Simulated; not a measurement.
# Preparing Li5SbO5 (C2/m) as a host crystal, part 2 of 3

Before any defect goes in: Li5SbO5 (C2/m) at rest, and how it screens a charge.

Plane-wave PAW DFT, PBEsol; relaxation of the host's cell and atoms (the session's first sound run).

So far: The starting structure; Host cell relaxation.

**3. Dielectric tensors of the host**

The response to a uniform electric field gives the electronic dielectric tensor.

This step: plane-wave PAW DFPT, PBEsol; dielectric tensors, Born charges and zone-centre modes of the host.

The input, eps/input.yaml:

```yaml
crystal:
  lattice:
    - [4.8362604895, -2.0142881535, -0.0021349957]
    - [4.8362604895, 2.0142881535, -0.0021349957]
    - [-1.8809254674, 0.0, 5.4868251576]
  atoms:
    - { symbol: Li, position: [0.2883233279, 0.2883233279, 0.6570925867] }
    - { symbol: Li, position: [0.0, 0.0, 0.5] }
    - { symbol: Li, position: [0.6885477017, 0.6885477017, 0.8600278194] }
    - { symbol: Li, position: [0.3114522983, 0.3114522983, 0.1399721806] }
    - { symbol: Li, position: [0.7116766721, 0.7116766721, 0.3429074133] }
    - { symbol: Sb, position: [0.0, 0.0, 0.0] }
    - { symbol: O, position: [0.1450267861, 0.1450267861, 0.8257621727] }
    - { symbol: O, position: [0.5, 0.5, 0.0] }
    - { symbol: O, position: [0.8420894312, 0.8420894312, 0.6814615121] }
    - { symbol: O, position: [0.1579105688, 0.1579105688, 0.3185384879] }
    - { symbol: O, position: [0.8549732139, 0.8549732139, 0.1742378273] }
basis:
  ecutwfc: 420
hamiltonian:
  xc: pbesol
kpoints:
  mp_grid: { grid: [7, 7, 5] }
scf:
  occupations: { method: fixed }
  max_iter: 100
phonons:
  method: dfpt
  dielectric: true
  rigid_motions: translations
```

On the command line:

```
$ dft run input.yaml --threads 8 --pin off --max-ram 17899MiB --backend cpu --events-out ev --progress --plain --runs-dir out
```

Numbers of over 12 decimals in the logs are rounded to 6 here.

The program printed:

```text
[...]
Crystal: 11 atoms, lattice volume = 106.885 Å³
Basis set: ecut = 420 eV, 2093 PW (Γ), exchange–correlation on 72×72×80 points (8 copies of the dense FFT grid, shifted against one another)
Bands: 41, of which v1, the nominal top of the filled ones, is band 30 counted from 1 (29 counted from 0)
Symmetry: 4 space group operations
k-points: 123 of 245 (irreducible under 1 space group operation, time reversal used)
[...]
SCF iter   1: F=—  HF=-10235.663927 eV  |F-HF|=—  |Δ(HF+E_count)|=         —  Δρ=1.30e-2  dr2=1.42e-1  ethr=1.77e-3  ⟨swp⟩=4.5  Hψ=18997  notcnv=0  defer=1100
[...]
SCF iter  11: F=-10235.620710 eV  HF=-10235.620710 eV  |F-HF|=1.64e-11  |Δ(HF+E_count)|=  5.98e-10  Δρ=2.38e-7  dr2=5.64e-11  ethr=1.00e-12  ⟨swp⟩=15.7  Hψ=34694  notcnv=0
SCF 1 converged in 11 iterations: F = -10235.620710 eV  dr2 = 5.64e-11
[...]
NSCF: frozen V_eff on 10 k-points
DFPT response loops at Γ: preconditioner auto → Resta (q_TF=auto, 2.478 Å⁻¹)  ε∞=4.4 (no band partly filled); β = 1.00, the filter's whole step (`scf.mixing.beta` (0.50) is not read by the response loops at its default; [...]
── the response to a field inside a basis, on 8×8×6 k-points: an SCF that follows is theirs, and a resumed run solves both again ──
Bands: 31, of which v1, the nominal top of the filled ones, is band 30 counted from 1 (29 counted from 0)
k-points: 108 of 384
[...]
Eigensolver: Dense (108 Hₖ)
SCF iter   1: F=—  HF=-10235.570709 eV  |F-HF|=—  |Δ(HF+E_count)|=         —  Δρ=3.80e-4  dr2=3.90e-5  ethr=1.00e-1
[...]
SCF iter   4: F=-10235.570716 eV  HF=-10235.570716 eV  |F-HF|=3.51e-8  |Δ(HF+E_count)|=   7.94e-7  Δρ=9.88e-6  dr2=9.56e-8  ethr=3.42e-9
SCF 1 converged in 4 iterations: F = -10235.570716 eV  dr2 = 9.56e-8
[...]
SCF converged after 11 iterations
Free energy (F): -10235.620710 eV
[...]
Internal energy: -10235.620710 eV  (E = F + TS)
E sigma→0 (E₀):  -10235.620710 eV
Fermi energy:    4.998451 eV
[...]
--- Band table (eV; the first three rows and the last of 123) ---
[...]
[... further k-points left out ...]
--- Phonons (Γ-DFPT): 21 representative perturbations + reference, on 123 of 245 k-points (Σ response iterations 74) ---
  k mesh reduced under 1 symmetry operation, with k and −k counted as one. Each operation leaves every solved perturbation unchanged. A smaller set is not considered because the run solves the response to a homogeneous field
  ASR residual: 2.091e-4 → 0.000e0 eV/Å²; symmetrization residual: 7.451e-6 eV/Å²
  ASR residual per site (eV/Å²): 3.59e-5 3.48e-5 2.85e-5 2.85e-5 3.59e-5 4.51e-5 1.99e-4 1.46e-4 2.09e-4 2.09e-4 1.99e-4
  Γ frequencies (cm⁻¹): 0.00 0.00 0.00 169.97 206.11 223.87 231.76 238.82 274.92 288.94 303.18 306.79 313.81 324.06 328.51 339.31 346.11 376.61 381.92 384.00 408.15 431.70 452.70 466.07 468.80 479.18 483.10 547.55 556.48 592.70 638.39 667.52 674.69
  ε∞ (high-frequency dielectric tensor):
        3.279955     0.000000     0.007629
        0.000000     3.414964     0.000000
        0.007629     0.000000     3.241551
  ε⁰ (static dielectric tensor: ions relaxed, cell fixed):
       14.058762     0.000000     0.711087
        0.000000    11.714851     0.000000
        0.711087     0.000000    10.298452
  ε⁰ − ε∞ (ionic part):
       10.778807     0.000000     0.703457
        0.000000     8.299887     0.000000
        0.703457     0.000000     7.056901
  softest optical mode at Γ: 169.97 cm⁻¹; the repairs (sum rule, projections) moved no ω² at Γ by more than (3.65 cm⁻¹)²
  Born effective charges Z* (e; rows j = field, columns β = displacement):
    site 0:
         1.01751    0.00000    0.06704
         0.00000    1.00851    0.00000
         0.07233    0.00000    1.23114
    site 1:
         0.99982   -0.00000   -0.16936
        -0.00000    0.66509    0.00000
        -0.13134    0.00000    1.36525
    site 2:
         1.14834    0.00000   -0.01018
         0.00000    1.06602    0.00000
        -0.05421    0.00000    0.73733
    site 3:
         1.14834    0.00000   -0.01018
         0.00000    1.06602    0.00000
        -0.05421    0.00000    0.73733
    site 4:
         1.01751    0.00000    0.06704
         0.00000    1.00851    0.00000
         0.07233    0.00000    1.23114
    site 5:
         4.12064    0.00000    0.14782
         0.00000    5.36456    0.00000
         0.11687    0.00000    3.73308
    site 6:
        -2.22124    0.00000    0.30090
         0.00000   -1.58917   -0.00000
         0.30789   -0.00000   -1.65752
    site 7:
        -1.50955   -0.00000   -0.10471
        -0.00000   -3.78971   -0.00000
        -0.07741   -0.00000   -1.14512
    site 8:
        -1.75007   -0.00000   -0.29464
        -0.00000   -1.60532   -0.00000
        -0.28007   -0.00000   -2.28755
    site 9:
        -1.75007   -0.00000   -0.29464
        -0.00000   -1.60532   -0.00000
        -0.28007   -0.00000   -2.28755
    site 10:
        -2.22124    0.00000    0.30090
[...]
Z* charge neutrality: 6.509e-3 e pre-enforcement
  solved inside a basis spanned on kpoints, on 8×8×6 k-points, its susceptibility summed on 12×12×8: ε∞ is read to err by 1.1e-2, Z* by 1.8e-2 e (field_mesh: kpoints solves on kpoints); Z* is corrected for what the basis lacks
  optical modes at Γ without the LO–TO term, one row a degenerate level:
      ω (cm⁻¹)  modes    IR ((D/Å)²/amu)
[...]
optical modes at Γ + LO–TO along q̂ = [1.0000, 0.0000, 0.0000]:
      ω (cm⁻¹)  modes    IR ((D/Å)²/amu)
[...]
optical modes at Γ + LO–TO along q̂ = [0.0000, 1.0000, 0.0000]:
      ω (cm⁻¹)  modes    IR ((D/Å)²/amu)
[...]
optical modes at Γ + LO–TO along q̂ = [0.0000, 0.0000, 1.0000]:
      ω (cm⁻¹)  modes    IR ((D/Å)²/amu)
[...]
431.70      1             0.0000
        463.26      1             1.3124
        466.07      1             0.0000
        476.41      1             0.2207
        483.10      1             0.0000
        498.87      1             6.3266
        556.48      1             0.0000
        558.56      1             2.0790
        634.72      1            12.9589
        667.52      1            15.3981
        674.69      1             0.0000
        750.86      1            42.6824
```

The job ended after 3.4 min (8 threads of Arm Neoverse V2, shared host; peak memory 2.5 GiB).

In the SCF lines HF is the Harris–Foulkes energy and dr2 the Hartree energy of the density residual, in eV; the loop may stop once dr2 is under the threshold and the program's other checks hold. Hψ counts applications of the Hamiltonian.

Electronic dielectric tensor:

```
3.28 0.00 0.01
0.00 3.42 0.00
0.01 0.00 3.24
```

Static dielectric tensor:

```
14.06  0.00  0.71
 0.00 11.71  0.00
 0.71  0.00 10.30
```

The principal values of the electronic dielectric tensor are 3.24, 3.28 and 3.41. The principal values of the static dielectric tensor are 10.17, 11.71 and 14.19.

**4. Defect free supercell relaxed in its symmetry**

This cell, the one that will hold the defects, is built from the relaxed host. Its coarser k-points can move the atoms a little, so it is relaxed from the symmetric sites, as the reference for the test of stability.

This step: plane-wave PAW DFT, PBEsol; relaxation of the defect-free supercell in its symmetry.

System of this step: Li5SbO5 (C2/m). The cell holds 44 atoms: 20 Li, 4 Sb and 20 O. Cell: a = 7.062 Å, b = 9.527 Å, c = 10.478 Å, α = 41.0°, β = 91.5°, γ = 76.7°.

The input, pristine.symmetric/input.yaml:

```yaml
crystal:
  lattice:
    - [-1.8809254674, 4.028576307, 5.4868251576]
    - [7.7915955116, 0.0, 5.4825551662]
    - [9.672520979, 4.028576307, -0.0042699914]
  atoms:
    - { symbol: Li, position: [0.1843846294, 0.4727079573, 0.3156153706] }
    - { symbol: Li, position: [0.1843846294, 0.4727079573, 0.8156153706] }
    - { symbol: Li, position: [0.6843846294, 0.9727079573, 0.3156153706] }
    - { symbol: Li, position: [0.6843846294, 0.9727079573, 0.8156153706] }
    - { symbol: Li, position: [0.25, 0.25, 0.25] }
    - { symbol: Li, position: [0.25, 0.25, 0.75] }
    - { symbol: Li, position: [0.75, 0.75, 0.25] }
    - { symbol: Li, position: [0.75, 0.75, 0.75] }
    - { symbol: Li, position: [0.0857400589, 0.7742877606, 0.4142599411] }
    - { symbol: Li, position: [0.0857400589, 0.7742877606, 0.9142599411] }
    - { symbol: Li, position: [0.5857400589, 0.2742877606, 0.4142599411] }
    - { symbol: Li, position: [0.5857400589, 0.2742877606, 0.9142599411] }
    - { symbol: Li, position: [0.4142599411, 0.7257122394, 0.0857400589] }
    - { symbol: Li, position: [0.4142599411, 0.7257122394, 0.5857400589] }
    - { symbol: Li, position: [0.9142599411, 0.2257122394, 0.0857400589] }
    - { symbol: Li, position: [0.9142599411, 0.2257122394, 0.5857400589] }
    - { symbol: Li, position: [0.3156153706, 0.0272920427, 0.1843846294] }
    - { symbol: Li, position: [0.3156153706, 0.0272920427, 0.6843846294] }
    - { symbol: Li, position: [0.8156153706, 0.5272920427, 0.1843846294] }
    - { symbol: Li, position: [0.8156153706, 0.5272920427, 0.6843846294] }
    - { symbol: Sb, position: [0.0, 0.0, 0.0] }
    - { symbol: Sb, position: [0.0, 0.0, 0.5] }
    - { symbol: Sb, position: [0.5, 0.5, 0.0] }
    - { symbol: Sb, position: [0.5, 0.5, 0.5] }
    - { symbol: O, position: [0.3403676933, 0.4853944794, 0.1596323067] }
    - { symbol: O, position: [0.3403676933, 0.4853944794, 0.6596323067] }
    - { symbol: O, position: [0.8403676933, 0.9853944794, 0.1596323067] }
    - { symbol: O, position: [0.8403676933, 0.9853944794, 0.6596323067] }
    - { symbol: O, position: [0.25, 0.75, 0.25] }
    - { symbol: O, position: [0.25, 0.75, 0.75] }
    - { symbol: O, position: [0.75, 0.25, 0.25] }
    - { symbol: O, position: [0.75, 0.25, 0.75] }
    - { symbol: O, position: [0.4196860404, 0.2617754716, 0.0803139596] }
    - { symbol: O, position: [0.4196860404, 0.2617754716, 0.5803139596] }
    - { symbol: O, position: [0.9196860404, 0.7617754716, 0.0803139596] }
    - { symbol: O, position: [0.9196860404, 0.7617754716, 0.5803139596] }
    - { symbol: O, position: [0.0803139596, 0.2382245284, 0.4196860404] }
    - { symbol: O, position: [0.0803139596, 0.2382245284, 0.9196860404] }
    - { symbol: O, position: [0.5803139596, 0.7382245284, 0.4196860404] }
    - { symbol: O, position: [0.5803139596, 0.7382245284, 0.9196860404] }
    - { symbol: O, position: [0.1596323067, 0.0146055206, 0.3403676933] }
    - { symbol: O, position: [0.1596323067, 0.0146055206, 0.8403676933] }
    - { symbol: O, position: [0.6596323067, 0.5146055206, 0.3403676933] }
    - { symbol: O, position: [0.6596323067, 0.5146055206, 0.8403676933] }
basis:
  ecutwfc: 420
  xc_grid: 2
hamiltonian:
  xc: pbesol
kpoints:
  mp_grid: { grid: [1, 1, 1] }
scf:
  occupations: { method: fermi_dirac, width: 0.01 }
  max_iter: 100
  lower_state_search: "off"
output:
  forces: true
relax:
  f_tol: 0.015
  max_steps: 60
  escape_saddle: false
checkpoint:
  write: "../pristine.symmetric.run"
  compress: false
  write_wavefunctions: false
  write_every: 100000
```

The program printed:

```text
[...]
Crystal: 44 atoms, lattice volume = 427.540 Å³
Basis set: ecut = 420 eV, 8367 PW (Γ), exchange–correlation on 96×128×144 points (8 copies of the dense FFT grid, shifted against one another)
Bands: 164, of which v1, the nominal top of the filled ones, is band 120 counted from 1 (119 counted from 0)
Symmetry: 16 space group operations
[...]
k-points: 1
[...]
SCF iter   1: F=—  HF=-40942.372116 eV  |F-HF|=—  |Δ(HF+E_count)|=         —  Δρ=1.24e-2  dr2=4.98e-1  ethr=1.77e-3  ⟨swp⟩=5.0  Hψ=652  notcnv=0  defer=26
[...]
SCF iter   6: F=-40942.219839 eV  HF=-40942.219833 eV  |F-HF|=5.50e-6  |Δ(HF+E_count)|=   5.70e-5  Δρ=3.01e-5  dr2=4.86e-6  ethr=2.34e-9  ⟨swp⟩=4.0  Hψ=488  notcnv=0
SCF 1 converged in 6 iterations: F = -40942.219839 eV  dr2 = 4.86e-6
[...]
relax step   1: F+E_penalty+E_count = -40942.21983857 eV  Δ(F+E_penalty+E_count) = +0.000e0 eV  max|allowed force component| = 7.010e-2 eV/Å  Δτ_max = 0.0000 Å  (6 SCF iters, dr2 threshold 5.63e-6 eV, accepted)
[...]
relax step   2: F+E_penalty+E_count = -40942.22384023 eV  Δ(F+E_penalty+E_count) = -4.002e-3 eV  max|allowed force component| = 5.276e-2 eV/Å  Δτ_max = 0.0055 Å  (6 SCF iters, dr2 threshold 3.07e-7 eV, accepted)
SCF iter   1: F=—  HF=-40942.229451 eV  |F-HF|=—  |Δ(HF+E_count)|=         —  Δρ=1.27e-3  dr2=7.38e-3  ethr=2.75e-5  ⟨swp⟩=5.0  Hψ=340  notcnv=0  defer=38
[...]
SCF iter   8: F=-40942.228469 eV  HF=-40942.228469 eV  |F-HF|=4.23e-9  |Δ(HF+E_count)|=   3.38e-9  Δρ=1.72e-6  dr2=1.13e-8  ethr=4.17e-11  ⟨swp⟩=4.0  Hψ=417  notcnv=0
SCF 3 converged in 8 iterations: F = -40942.228469 eV  dr2 = 1.13e-8
relax step   3: F+E_penalty+E_count = -40942.22846930 eV  Δ(F+E_penalty+E_count) = -4.629e-3 eV  max|allowed force component| = 1.436e-2 eV/Å  Δτ_max = 0.0192 Å  (8 SCF iters, accepted)
SCF converged after 8 iterations
Free energy (F): -40942.228469 eV
[...]
Internal energy: -40942.228469 eV  (E = F + TS)
E sigma→0 (E₀):  -40942.228469 eV
Fermi energy:    6.582530 eV
[...]
--- Forces (eV/Å), atoms counted from 1 ---
  atom   1  Li     0.00449226    -0.00000000     0.00545408
  atom   2  Li     0.00449226    -0.00000000     0.00545408
  atom   3  Li     0.00449226    -0.00000000     0.00545408
  atom   4  Li     0.00449226    -0.00000000     0.00545408
  atom   5  Li     0.00000000     0.00000000    -0.00000000
  atom   6  Li     0.00000000    -0.00000000     0.00000000
  atom   7  Li     0.00000000    -0.00000000     0.00000000
  atom   8  Li     0.00000000    -0.00000000     0.00000000
  atom   9  Li    -0.00363869    -0.00000000     0.00297113
  atom  10  Li    -0.00363869    -0.00000000     0.00297113
  atom  11  Li    -0.00363869    -0.00000000     0.00297113
  atom  12  Li    -0.00363869    -0.00000000     0.00297113
  atom  13  Li     0.00363869     0.00000000    -0.00297113
  atom  14  Li     0.00363869     0.00000000    -0.00297113
  atom  15  Li     0.00363869     0.00000000    -0.00297113
  atom  16  Li     0.00363869     0.00000000    -0.00297113
  atom  17  Li    -0.00449226     0.00000000    -0.00545408
  atom  18  Li    -0.00449226     0.00000000    -0.00545408
  atom  19  Li    -0.00449226     0.00000000    -0.00545408
  atom  20  Li    -0.00449226     0.00000000    -0.00545408
  atom  21  Sb     0.00000000    -0.00000000    -0.00000000
  atom  22  Sb     0.00000000    -0.00000000    -0.00000000
  atom  23  Sb     0.00000000     0.00000000    -0.00000000
  atom  24  Sb     0.00000000    -0.00000000    -0.00000000
  atom  25  O      0.01435657    -0.00000000     0.00974441
  atom  26  O      0.01435657    -0.00000000     0.00974441
  atom  27  O      0.01435657    -0.00000000     0.00974441
  atom  28  O      0.01435657    -0.00000000     0.00974441
  atom  29  O      0.00000000     0.00000000     0.00000000
  atom  30  O      0.00000000     0.00000000     0.00000000
  atom  31  O      0.00000000    -0.00000000     0.00000000
  atom  32  O      0.00000000     0.00000000     0.00000000
  atom  33  O     -0.00584590    -0.00000000     0.01169123
  atom  34  O     -0.00584590    -0.00000000     0.01169123
  atom  35  O     -0.00584590    -0.00000000     0.01169123
  atom  36  O     -0.00584590    -0.00000000     0.01169123
  atom  37  O      0.00584590     0.00000000    -0.01169123
  atom  38  O      0.00584590     0.00000000    -0.01169123
  atom  39  O      0.00584590     0.00000000    -0.01169123
  atom  40  O      0.00584590     0.00000000    -0.01169123
  atom  41  O     -0.01435657     0.00000000    -0.00974441
  atom  42  O     -0.01435657     0.00000000    -0.00974441
  atom  43  O     -0.01435657     0.00000000    -0.00974441
  atom  44  O     -0.01435657     0.00000000    -0.00974441
  max |Σ_I F_I| component: 1.04e-17 eV/Å
--- Relaxed structure (3 steps of the walk, 3 accepted, 0 SCFs on fresh bases) ---
  F+E_penalty+E_count = -40942.22846930 eV   max|allowed force component| = 1.436e-2 eV/Å
  atoms:
    - { symbol: Li, position: [0.184788, 0.470445, 0.315212] }
    - { symbol: Li, position: [0.184788, 0.470445, 0.815212] }
    - { symbol: Li, position: [0.684788, 0.970445, 0.315212] }
    - { symbol: Li, position: [0.684788, 0.970445, 0.815212] }
    - { symbol: Li, position: [0.250000, 0.25, 0.250000] }
    - { symbol: Li, position: [0.25, 0.25, 0.75] }
    - { symbol: Li, position: [0.750000, 0.75, 0.25] }
    - { symbol: Li, position: [0.750000, 0.75, 0.750000] }
    - { symbol: Li, position: [0.085921, 0.774922, 0.414079] }
    - { symbol: Li, position: [0.085921, 0.774922, 0.914079] }
    - { symbol: Li, position: [0.585921, 0.274922, 0.414079] }
    - { symbol: Li, position: [0.585921, 0.274922, 0.914079] }
    - { symbol: Li, position: [0.414079, 0.725078, 0.085921] }
    - { symbol: Li, position: [0.414079, 0.725078, 0.585921] }
    - { symbol: Li, position: [0.914079, 0.225078, 0.085921] }
    - { symbol: Li, position: [0.914079, 0.225078, 0.585921] }
    - { symbol: Li, position: [0.315212, 0.029555, 0.184788] }
    - { symbol: Li, position: [0.315212, 0.029555, 0.684788] }
    - { symbol: Li, position: [0.815212, 0.529555, 0.184788] }
    - { symbol: Li, position: [0.815212, 0.529555, 0.684788] }
    - { symbol: Sb, position: [0, 0, 0] }
    - { symbol: Sb, position: [1.0381235801548705e-17, 4.9060148304969076e-17, 0.500000] }
    - { symbol: Sb, position: [0.500000, 0.5, 5.551115123125783e-17] }
    - { symbol: Sb, position: [0.500000, 0.5, 0.500000] }
    - { symbol: O, position: [0.340331, 0.485245, 0.159669] }
    - { symbol: O, position: [0.340331, 0.485245, 0.659669] }
    - { symbol: O, position: [0.840331, 0.985245, 0.159669] }
    - { symbol: O, position: [0.840331, 0.985245, 0.659669] }
    - { symbol: O, position: [0.250000, 0.750000, 0.25] }
    - { symbol: O, position: [0.250000, 0.75, 0.750000] }
    - { symbol: O, position: [0.750000, 0.25, 0.250000] }
    - { symbol: O, position: [0.75, 0.250000, 0.75] }
    - { symbol: O, position: [0.420082, 0.261459, 0.079918] }
    - { symbol: O, position: [0.420082, 0.261459, 0.579918] }
    - { symbol: O, position: [0.920082, 0.761459, 0.079918] }
    - { symbol: O, position: [0.920082, 0.761459, 0.579918] }
    - { symbol: O, position: [0.079918, 0.238541, 0.420082] }
    - { symbol: O, position: [0.079918, 0.238541, 0.920082] }
    - { symbol: O, position: [0.579918, 0.738541, 0.420082] }
    - { symbol: O, position: [0.579918, 0.738541, 0.920082] }
    - { symbol: O, position: [0.159669, 0.014755, 0.340331] }
    - { symbol: O, position: [0.159669, 0.014755, 0.840331] }
    - { symbol: O, position: [0.659669, 0.514755, 0.340331] }
    - { symbol: O, position: [0.659669, 0.514755, 0.840331] }
```

Wall time 2.3 s (8 threads); peak memory 0.62 GiB.

Step by step:

| step | energy less that of the first step (eV) | largest force component (eV/Å) |
| --- | --- | --- |
| 1 | 0.0000 | 0.0701 |
| 2 | -0.0040 | 0.0528 |
| 3 | -0.0086 | 0.0144 |

The run keeps the 16 symmetry operations that it works with, so distortions that break them were not tested.

The atoms that moved most (Å):

| atom | dx | dy | dz | length |
| --- | --- | --- | --- | --- |
| Li19 | 0.022 | 0.000 | 0.010 | 0.025 |
| Li1 | -0.022 | 0.000 | -0.010 | 0.025 |
| Li18 | 0.022 | 0.000 | 0.010 | 0.025 |
| Li17 | 0.022 | 0.000 | 0.010 | 0.025 |
| Li2 | -0.022 | 0.000 | -0.010 | 0.025 |
| Li20 | 0.022 | 0.000 | 0.010 | 0.025 |
| Li4 | -0.022 | 0.000 | -0.010 | 0.025 |
| Li3 | -0.022 | 0.000 | -0.010 | 0.025 |

From the first step to the last the energy fell by 0.009 eV, and the largest move was 0.025 Å (Li19 and 7 other atoms alike).

[end of part 2 of 3]

[Logs are printed without paths, hosts, clocks, repeated set-up lines and the standing remarks that a program may print on its own settings, such as how far it seeks lower states.]

[Hosts, paths, dates, database ids (printed as entryN), source tags and the programs' standing remarks are cut or masked in the printed files.]

[Runs of the host that timed out are not shown.]

[For some hosts the program warned that the k-mesh of the response run may be too coarse for force constants and the static dielectric constant; such warnings are not always shown.]
